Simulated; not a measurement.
# Li9S3N (Pm-3m): the host for defect calculations, part 4 of 4

Aim: the runs on the perfect crystal Li9S3N (Pm-3m) that a defect calculation needs first.

Plane-wave PAW DFT, PBEsol; single point of the host's primitive cell on a dense mesh (the session's first sound run).

So far: Starting point; Primitive cell on a dense mesh; Self-consistent run; Defect free supercell relaxed from its symmetric sites.

### Step 5. Defect free supercell relaxed from displaced atoms

This step: plane-wave PAW DFT, PBEsol; relaxation of the defect-free supercell from random displacements, a test of the host's stability.

pristine.rattled/input.yaml, as its differences from pristine.symmetric/input.yaml of step 4:

```diff
@@ -228,6 +228,6 @@
   f_tol: 0.01
-  max_steps: 60
-  escape_saddle: false
+  max_steps: 120
+  random_displacement: { amplitude: 0.08, seed: 57 }
 checkpoint:
-  write: "../pristine.symmetric.run"
+  write: "../pristine.rattled.run"
   compress: false
```

Launch:

```console
$ dft run input.yaml --threads 4 --pin off --max-ram 7536MiB --backend cpu --events-out ev --progress --plain --runs-dir out
```

Numbers of over 12 decimals in the logs are rounded to 6 here.

What it wrote:

```text
[...]
Crystal: 208 atoms, lattice volume = 2596.805 Å³
Basis set: ecut = 420 eV, 50701 PW (Γ), exchange–correlation on 216×216×216 points (8 copies of the dense FFT grid, shifted against one another)
Bands: 608, of which v1, the nominal top of the filled ones, is band 400 counted from 1 (399 counted from 0)
Symmetry: 1 space group operations
k-points: 1
[...]
SCF iter   1: F=—  HF=-77980.464802 eV  |F-HF|=—  |Δ(HF+E_count)|=         —  Δρ=5.35e-3  dr2=9.68e-1  ethr=1.77e-3  ⟨swp⟩=6.0  Hψ=2620  notcnv=0  defer=163
[...]
SCF iter   6: F=-77980.060152 eV  HF=-77980.060152 eV  |F-HF|=5.28e-7  |Δ(HF+E_count)|=   7.80e-7  Δρ=4.77e-6  dr2=8.98e-7  ethr=3.12e-10  ⟨swp⟩=3.0  Hψ=1412  notcnv=0
SCF 1 converged in 6 iterations: F = -77980.060152 eV  dr2 = 8.98e-7
[...]
relax step   1: F+E_penalty+E_count = -77980.06015178 eV  Δ(F+E_penalty+E_count) = +0.000e0 eV  max|allowed force component| = 7.916e-1 eV/Å  Δτ_max = 0.0000 Å  (6 SCF iters, dr2 threshold 2.50e-6 eV, accepted)
[... the SCF cycles and remarks between the steps are left out from here to the last step ...]
relax step   2: F+E_penalty+E_count = -77982.46717681 eV  Δ(F+E_penalty+E_count) = -2.407e0 eV  max|allowed force component| = 4.561e-1 eV/Å  Δτ_max = 0.1092 Å  (6 SCF iters, dr2 threshold 3.92e-5 eV, accepted)
relax step   3: F+E_penalty+E_count = -77983.13701134 eV  Δ(F+E_penalty+E_count) = -6.698e-1 eV  max|allowed force component| = 1.049e-2 eV/Å  Δτ_max = 0.0913 Å  (6 SCF iters, dr2 threshold 1.30e-5 eV, accepted)
relax step   4: F+E_penalty+E_count = -77983.13701155 eV  Δ(F+E_penalty+E_count) = -2.120e-7 eV  max|allowed force component| = 1.049e-2 eV/Å  Δτ_max = 0.0000 Å  (6 SCF iters, accepted)
SCF iter   1: F=—  HF=-77983.138957 eV  |F-HF|=—  |Δ(HF+E_count)|=         —  Δρ=3.19e-4  dr2=2.08e-3  ethr=9.30e-6  ⟨swp⟩=5.0  Hψ=910  notcnv=0  defer=204
[...]
SCF iter   6: F=-77983.139195 eV  HF=-77983.139195 eV  |F-HF|=2.18e-10  |Δ(HF+E_count)|=   3.29e-9  Δρ=2.00e-7  dr2=1.12e-9  ethr=4.55e-12  ⟨swp⟩=1.0  Hψ=1224  notcnv=0
SCF 5 converged in 6 iterations: F = -77983.139195 eV  dr2 = 1.12e-9
relax step   5: F+E_penalty+E_count = -77983.13919526 eV  Δ(F+E_penalty+E_count) = -2.184e-3 eV  max|allowed force component| = 1.189e-3 eV/Å  Δτ_max = 0.0106 Å  (6 SCF iters, accepted)
SCF converged after 6 iterations
Free energy (F): -77983.139195 eV
[...]
Internal energy: -77983.139195 eV  (E = F + TS)
E sigma→0 (E₀):  -77983.139195 eV
Fermi energy:    4.877302 eV
[...]
--- Forces (eV/Å), atoms counted from 1 ---
  atom   1  Li    -0.00037646    -0.00015566    -0.00018495
  atom   2  Li    -0.00020120    -0.00011712    -0.00004304
  atom   3  Li     0.00002464    -0.00013525    -0.00052708
  atom   4  Li     0.00015781    -0.00048260    -0.00003372
  atom   5  Li     0.00003845    -0.00005623     0.00003882
  atom   6  Li     0.00019903     0.00024542    -0.00019094
  atom   7  Li    -0.00023816    -0.00045821    -0.00028069
  atom   8  Li     0.00002680    -0.00014775    -0.00026618
  atom   9  Li    -0.00063587    -0.00002254     0.00010675
  atom  10  Li    -0.00018687     0.00062056    -0.00000085
  atom  11  Li     0.00007487    -0.00002235     0.00027515
  atom  12  Li    -0.00015778     0.00042360     0.00025587
  atom  13  Li    -0.00087676     0.00029249    -0.00017947
  atom  14  Li    -0.00046861     0.00032654     0.00020889
  atom  15  Li     0.00012129     0.00067940    -0.00000232
  atom  16  Li    -0.00005353     0.00007734    -0.00006105
  atom  17  Li    -0.00041979     0.00060162     0.00019797
  atom  18  Li    -0.00053135    -0.00044605    -0.00056074
  atom  19  S     -0.00000603    -0.00003497     0.00017957
  atom  20  S     -0.00004352     0.00011276    -0.00011495
  atom  21  S      0.00018171    -0.00007255    -0.00002142
  atom  22  S      0.00033203     0.00011052    -0.00026957
  atom  23  S      0.00035399     0.00021238    -0.00016514
  atom  24  S     -0.00000550    -0.00038430    -0.00014575
  atom  25  N      0.00063315    -0.00032742    -0.00014450
  atom  26  N     -0.00026236    -0.00009160    -0.00007326
  atom  27  Li     0.00041197     0.00031760     0.00062637
  atom  28  Li    -0.00068128     0.00029968    -0.00002919
  atom  29  Li    -0.00015183     0.00063441     0.00038276
  atom  30  Li     0.00021501    -0.00037904    -0.00007118
  atom  31  Li     0.00012759     0.00035298    -0.00005645
  atom  32  Li     0.00022995    -0.00021995    -0.00045952
  atom  33  Li    -0.00076562    -0.00028606     0.00032109
  atom  34  Li    -0.00041679    -0.00006516     0.00010681
  atom  35  Li     0.00028138     0.00017361     0.00004669
  atom  36  Li     0.00015632    -0.00015345    -0.00001068
  atom  37  Li    -0.00003610    -0.00029483    -0.00039314
  atom  38  Li    -0.00053139    -0.00029068     0.00001346
  atom  39  Li    -0.00000610    -0.00022022     0.00102452
  atom  40  Li     0.00042641    -0.00059109    -0.00029829
[...]
atom 197  Li     0.00042432    -0.00031741     0.00035007
  atom 198  Li    -0.00038684     0.00002739    -0.00006760
  atom 199  Li    -0.00039529    -0.00027493    -0.00002535
  atom 200  Li     0.00021202     0.00006123     0.00019281
  atom 201  S      0.00005910    -0.00011851    -0.00020999
  atom 202  S     -0.00000888     0.00002046     0.00024311
  atom 203  S      0.00007532     0.00043739    -0.00014030
  atom 204  S     -0.00048082     0.00005187     0.00005274
  atom 205  S      0.00011105    -0.00000646     0.00013703
  atom 206  S     -0.00003658    -0.00011800     0.00018670
  atom 207  N     -0.00037984     0.00016089     0.00025372
  atom 208  N      0.00002106     0.00004895     0.00039118
  max |Σ_I F_I| component: 8.49e-6 eV/Å
--- Relaxed structure (5 steps of the walk, 5 accepted, 0 SCFs on fresh bases) ---
  F+E_penalty+E_count = -77983.13919526 eV   max|allowed force component| = 1.189e-3 eV/Å
  atoms:
    - { symbol: Li, position: [0.054283, 0.337524, 0.053918] }
    - { symbol: Li, position: [0.304268, 0.087508, 0.303975] }
    - { symbol: Li, position: [0.054323, 0.054517, 0.053882] }
    - { symbol: Li, position: [0.304316, 0.304446, 0.303943] }
    - { symbol: Li, position: [0.195808, 0.195964, 0.195439] }
    - { symbol: Li, position: [0.445781, 0.446010, 0.445389] }
    - { symbol: Li, position: [0.195799, 0.413006, 0.195464] }
    - { symbol: Li, position: [0.445799, 0.162997, 0.445394] }
    - { symbol: Li, position: [0.162744, 0.446007, 0.445477] }
    - { symbol: Li, position: [0.412758, 0.196014, 0.195384] }
    - { symbol: Li, position: [0.054300, 0.054459, 0.336927] }
    - { symbol: Li, position: [0.304221, 0.304551, 0.086923] }
    - { symbol: Li, position: [0.124955, 0.125334, 0.124700] }
    - { symbol: Li, position: [0.374939, 0.375267, 0.374710] }
    - { symbol: Li, position: [0.087254, 0.304538, 0.303860] }
    - { symbol: Li, position: [0.337262, 0.054516, 0.053934] }
    - { symbol: Li, position: [0.195691, 0.196061, 0.412430] }
    - { symbol: Li, position: [0.445835, 0.446011, 0.162433] }
    - { symbol: S, position: [2.6287283396928674e-5, 0.000259, 0.249669] }
    - { symbol: S, position: [0.250025, 0.250253, -0.000318] }
    - { symbol: S, position: [4.387428534927129e-5, 0.250227, 0.249643] }
    - { symbol: S, position: [0.250034, 0.000266, -0.000337] }
    - { symbol: S, position: [1.8851893198057468e-5, 0.250255, -0.000339] }
    - { symbol: S, position: [0.250051, 0.000222, 0.249701] }
    - { symbol: N, position: [5.658059083516969e-5, 0.000230, -0.000329] }
    - { symbol: N, position: [0.250013, 0.250262, 0.249679] }
    - { symbol: Li, position: [0.054266, 0.337470, 0.553890] }
    - { symbol: Li, position: [0.304233, 0.087539, 0.803945] }
    - { symbol: Li, position: [0.054208, 0.054554, 0.553903] }
    - { symbol: Li, position: [0.304318, 0.304479, 0.803920] }
    - { symbol: Li, position: [0.195793, 0.195999, 0.695385] }
    - { symbol: Li, position: [0.445817, 0.446041, 0.945368] }
    - { symbol: Li, position: [0.195746, 0.413004, 0.695484] }
    - { symbol: Li, position: [0.445778, 0.162996, 0.945456] }
    - { symbol: Li, position: [0.162806, 0.446006, 0.945395] }
    - { symbol: Li, position: [0.412782, 0.195982, 0.695419] }
    - { symbol: Li, position: [0.054336, 0.054498, 0.836928] }
    - { symbol: Li, position: [0.304251, 0.304537, 0.586947] }
    - { symbol: Li, position: [0.125010, 0.125153, 0.624724] }
    - { symbol: Li, position: [0.375092, 0.375214, 0.874675] }
    - { symbol: Li, position: [0.087275, 0.304476, 0.803908] }
    - { symbol: Li, position: [0.337272, 0.054528, 0.553907] }
    - { symbol: Li, position: [0.195750, 0.196048, 0.912436] }
    - { symbol: Li, position: [0.445824, 0.445981, 0.662419] }
    - { symbol: S, position: [6.773025795203254e-5, 0.000261, 0.749643] }
    - { symbol: S, position: [0.250025, 0.250259, 0.499667] }
    - { symbol: S, position: [3.375323537857522e-5, 0.250225, 0.749669] }
    - { symbol: S, position: [0.249984, 0.000279, 0.499693] }
    - { symbol: S, position: [-3.088483955740462e-5, 0.250291, 0.499640] }
    - { symbol: S, position: [0.250061, 0.000232, 0.749679] }
    - { symbol: N, position: [4.47603644213951e-6, 0.000257, 0.499672] }
    - { symbol: N, position: [0.250021, 0.250258, 0.749677] }
    - { symbol: Li, position: [0.054262, 0.837479, 0.053932] }
    - { symbol: Li, position: [0.304319, 0.587507, 0.303942] }
    - { symbol: Li, position: [0.054298, 0.554471, 0.053929] }
    - { symbol: Li, position: [0.304295, 0.804449, 0.303905] }
[...]
- { symbol: S, position: [3.4572402794086354e-5, 0.500259, 0.249661] }
    - { symbol: S, position: [0.250024, 0.750218, -0.000320] }
    - { symbol: S, position: [5.430192927741162e-5, 0.750241, 0.249649] }
    - { symbol: S, position: [0.250042, 0.500265, -0.000325] }
    - { symbol: S, position: [4.914372436198855e-5, 0.750251, -0.000354] }
    - { symbol: S, position: [0.250078, 0.500212, 0.249705] }
    - { symbol: N, position: [4.347972244889142e-5, 0.500246, -0.000337] }
    - { symbol: N, position: [0.250036, 0.750255, 0.249645] }
[...]
- { symbol: S, position: [2.7547511677883385e-5, 0.500237, 0.749670] }
    - { symbol: S, position: [0.250018, 0.750240, 0.499660] }
    - { symbol: S, position: [6.733532857189362e-5, 0.750226, 0.749641] }
    - { symbol: S, position: [0.250001, 0.500273, 0.499692] }
    - { symbol: S, position: [-4.536814952327273e-6, 0.750288, 0.499625] }
    - { symbol: S, position: [0.250061, 0.500233, 0.749681] }
    - { symbol: N, position: [2.4114055311885707e-5, 0.500252, 0.499663] }
    - { symbol: N, position: [0.250061, 0.750245, 0.749648] }
[...]
- { symbol: S, position: [0.500005, 0.000244, 0.249685] }
    - { symbol: S, position: [0.750010, 0.250217, -0.000297] }
    - { symbol: S, position: [0.500051, 0.250219, 0.249654] }
    - { symbol: S, position: [0.750045, 0.000242, -0.000319] }
    - { symbol: S, position: [0.500005, 0.250281, -0.000337] }
    - { symbol: S, position: [0.750046, 0.000236, 0.249689] }
    - { symbol: N, position: [0.500035, 0.000250, -0.000315] }
    - { symbol: N, position: [0.750013, 0.250246, 0.249683] }
[...]
- { symbol: S, position: [0.500012, 0.000231, 0.749696] }
    - { symbol: S, position: [0.750005, 0.250245, 0.499695] }
    - { symbol: S, position: [0.500034, 0.250232, 0.749689] }
    - { symbol: S, position: [0.749979, 0.000276, 0.499729] }
    - { symbol: S, position: [0.499989, 0.250263, 0.499667] }
    - { symbol: S, position: [0.750038, 0.000221, 0.749705] }
    - { symbol: N, position: [0.500027, 0.000236, 0.499666] }
    - { symbol: N, position: [0.750028, 0.250229, 0.749694] }
[...]
- { symbol: S, position: [0.500051, 0.500266, 0.249647] }
    - { symbol: S, position: [0.750068, 0.750260, -0.000350] }
    - { symbol: S, position: [0.500045, 0.750235, 0.249640] }
    - { symbol: S, position: [0.750022, 0.500258, -0.000320] }
    - { symbol: S, position: [0.500020, 0.750282, -0.000370] }
    - { symbol: S, position: [0.750031, 0.500248, 0.249664] }
    - { symbol: N, position: [0.500048, 0.500264, -0.000345] }
    - { symbol: N, position: [0.750037, 0.750257, 0.249659] }
[...]
- { symbol: Li, position: [0.695754, 0.912966, 0.695497] }
    - { symbol: Li, position: [0.945816, 0.662991, 0.945413] }
    - { symbol: Li, position: [0.662784, 0.946027, 0.945435] }
    - { symbol: Li, position: [0.912798, 0.695976, 0.695383] }
    - { symbol: Li, position: [0.554338, 0.554526, 0.836890] }
    - { symbol: Li, position: [0.804252, 0.804539, 0.586921] }
    - { symbol: Li, position: [0.625008, 0.625238, 0.624603] }
    - { symbol: Li, position: [0.875009, 0.875219, 0.874724] }
    - { symbol: Li, position: [0.587300, 0.804433, 0.803903] }
    - { symbol: Li, position: [0.837268, 0.554508, 0.553952] }
    - { symbol: Li, position: [0.695771, 0.696027, 0.912436] }
    - { symbol: Li, position: [0.945809, 0.945954, 0.662431] }
    - { symbol: S, position: [0.500070, 0.500259, 0.749638] }
    - { symbol: S, position: [0.750043, 0.750249, 0.499651] }
    - { symbol: S, position: [0.500063, 0.750239, 0.749624] }
    - { symbol: S, position: [0.750013, 0.500260, 0.499674] }
    - { symbol: S, position: [0.500030, 0.750243, 0.499639] }
    - { symbol: S, position: [0.750070, 0.500202, 0.749694] }
    - { symbol: N, position: [0.500025, 0.500239, 0.499663] }
    - { symbol: N, position: [0.750040, 0.750229, 0.749674] }
```

Wall time 74 s (4 threads of Intel Xeon 6975P-C (Granite Rapids), shared host); peak memory 4.1 GiB.

The steps of the relaxation:

| step | energy less that of the first step (eV) | largest force component (eV/Å) |
| --- | --- | --- |
| 1 | 0.0000 | 0.7916 |
| 2 | -2.4070 | 0.4561 |
| 3 | -3.0769 | 0.0105 |
| 4 | -3.0769 | 0.0105 |
| 5 | -3.0790 | 0.0012 |

The relaxation ends 15 meV an atom lower than the displaced start, with a largest force component of 0.0012 eV/Å.

### Step 6. Outcome

| Quantity | Value |
| --- | --- |
| supercell relaxed in its symmetry less the displaced and relaxed one | 0.000 eV |
| energy an atom at the zone centre alone less that on the dense mesh | 0.004 eV |

In words: Step 5: The energy fell by 3.079 eV from the randomly displaced start; the atoms end within 0.005 Å of the sites as typed, once the mean shift is taken out. The displaced cell ends within 0.01 eV of the symmetric one relaxed in its symmetry, so no lower structure shows in this supercell. All at zero temperature.

[Logs are printed without paths, hosts, clocks, repeated set-up lines and the standing remarks that a program may print on its own settings, such as how far it seeks lower states.]

[Hosts, paths, dates, database ids (printed as entryN), source tags and the programs' standing remarks are cut or masked in the printed files.]

[Runs of the host that timed out are not shown.]

[For some hosts the program warned that the k-mesh of the response run may be too coarse for force constants and the static dielectric constant; such warnings are not always shown.]
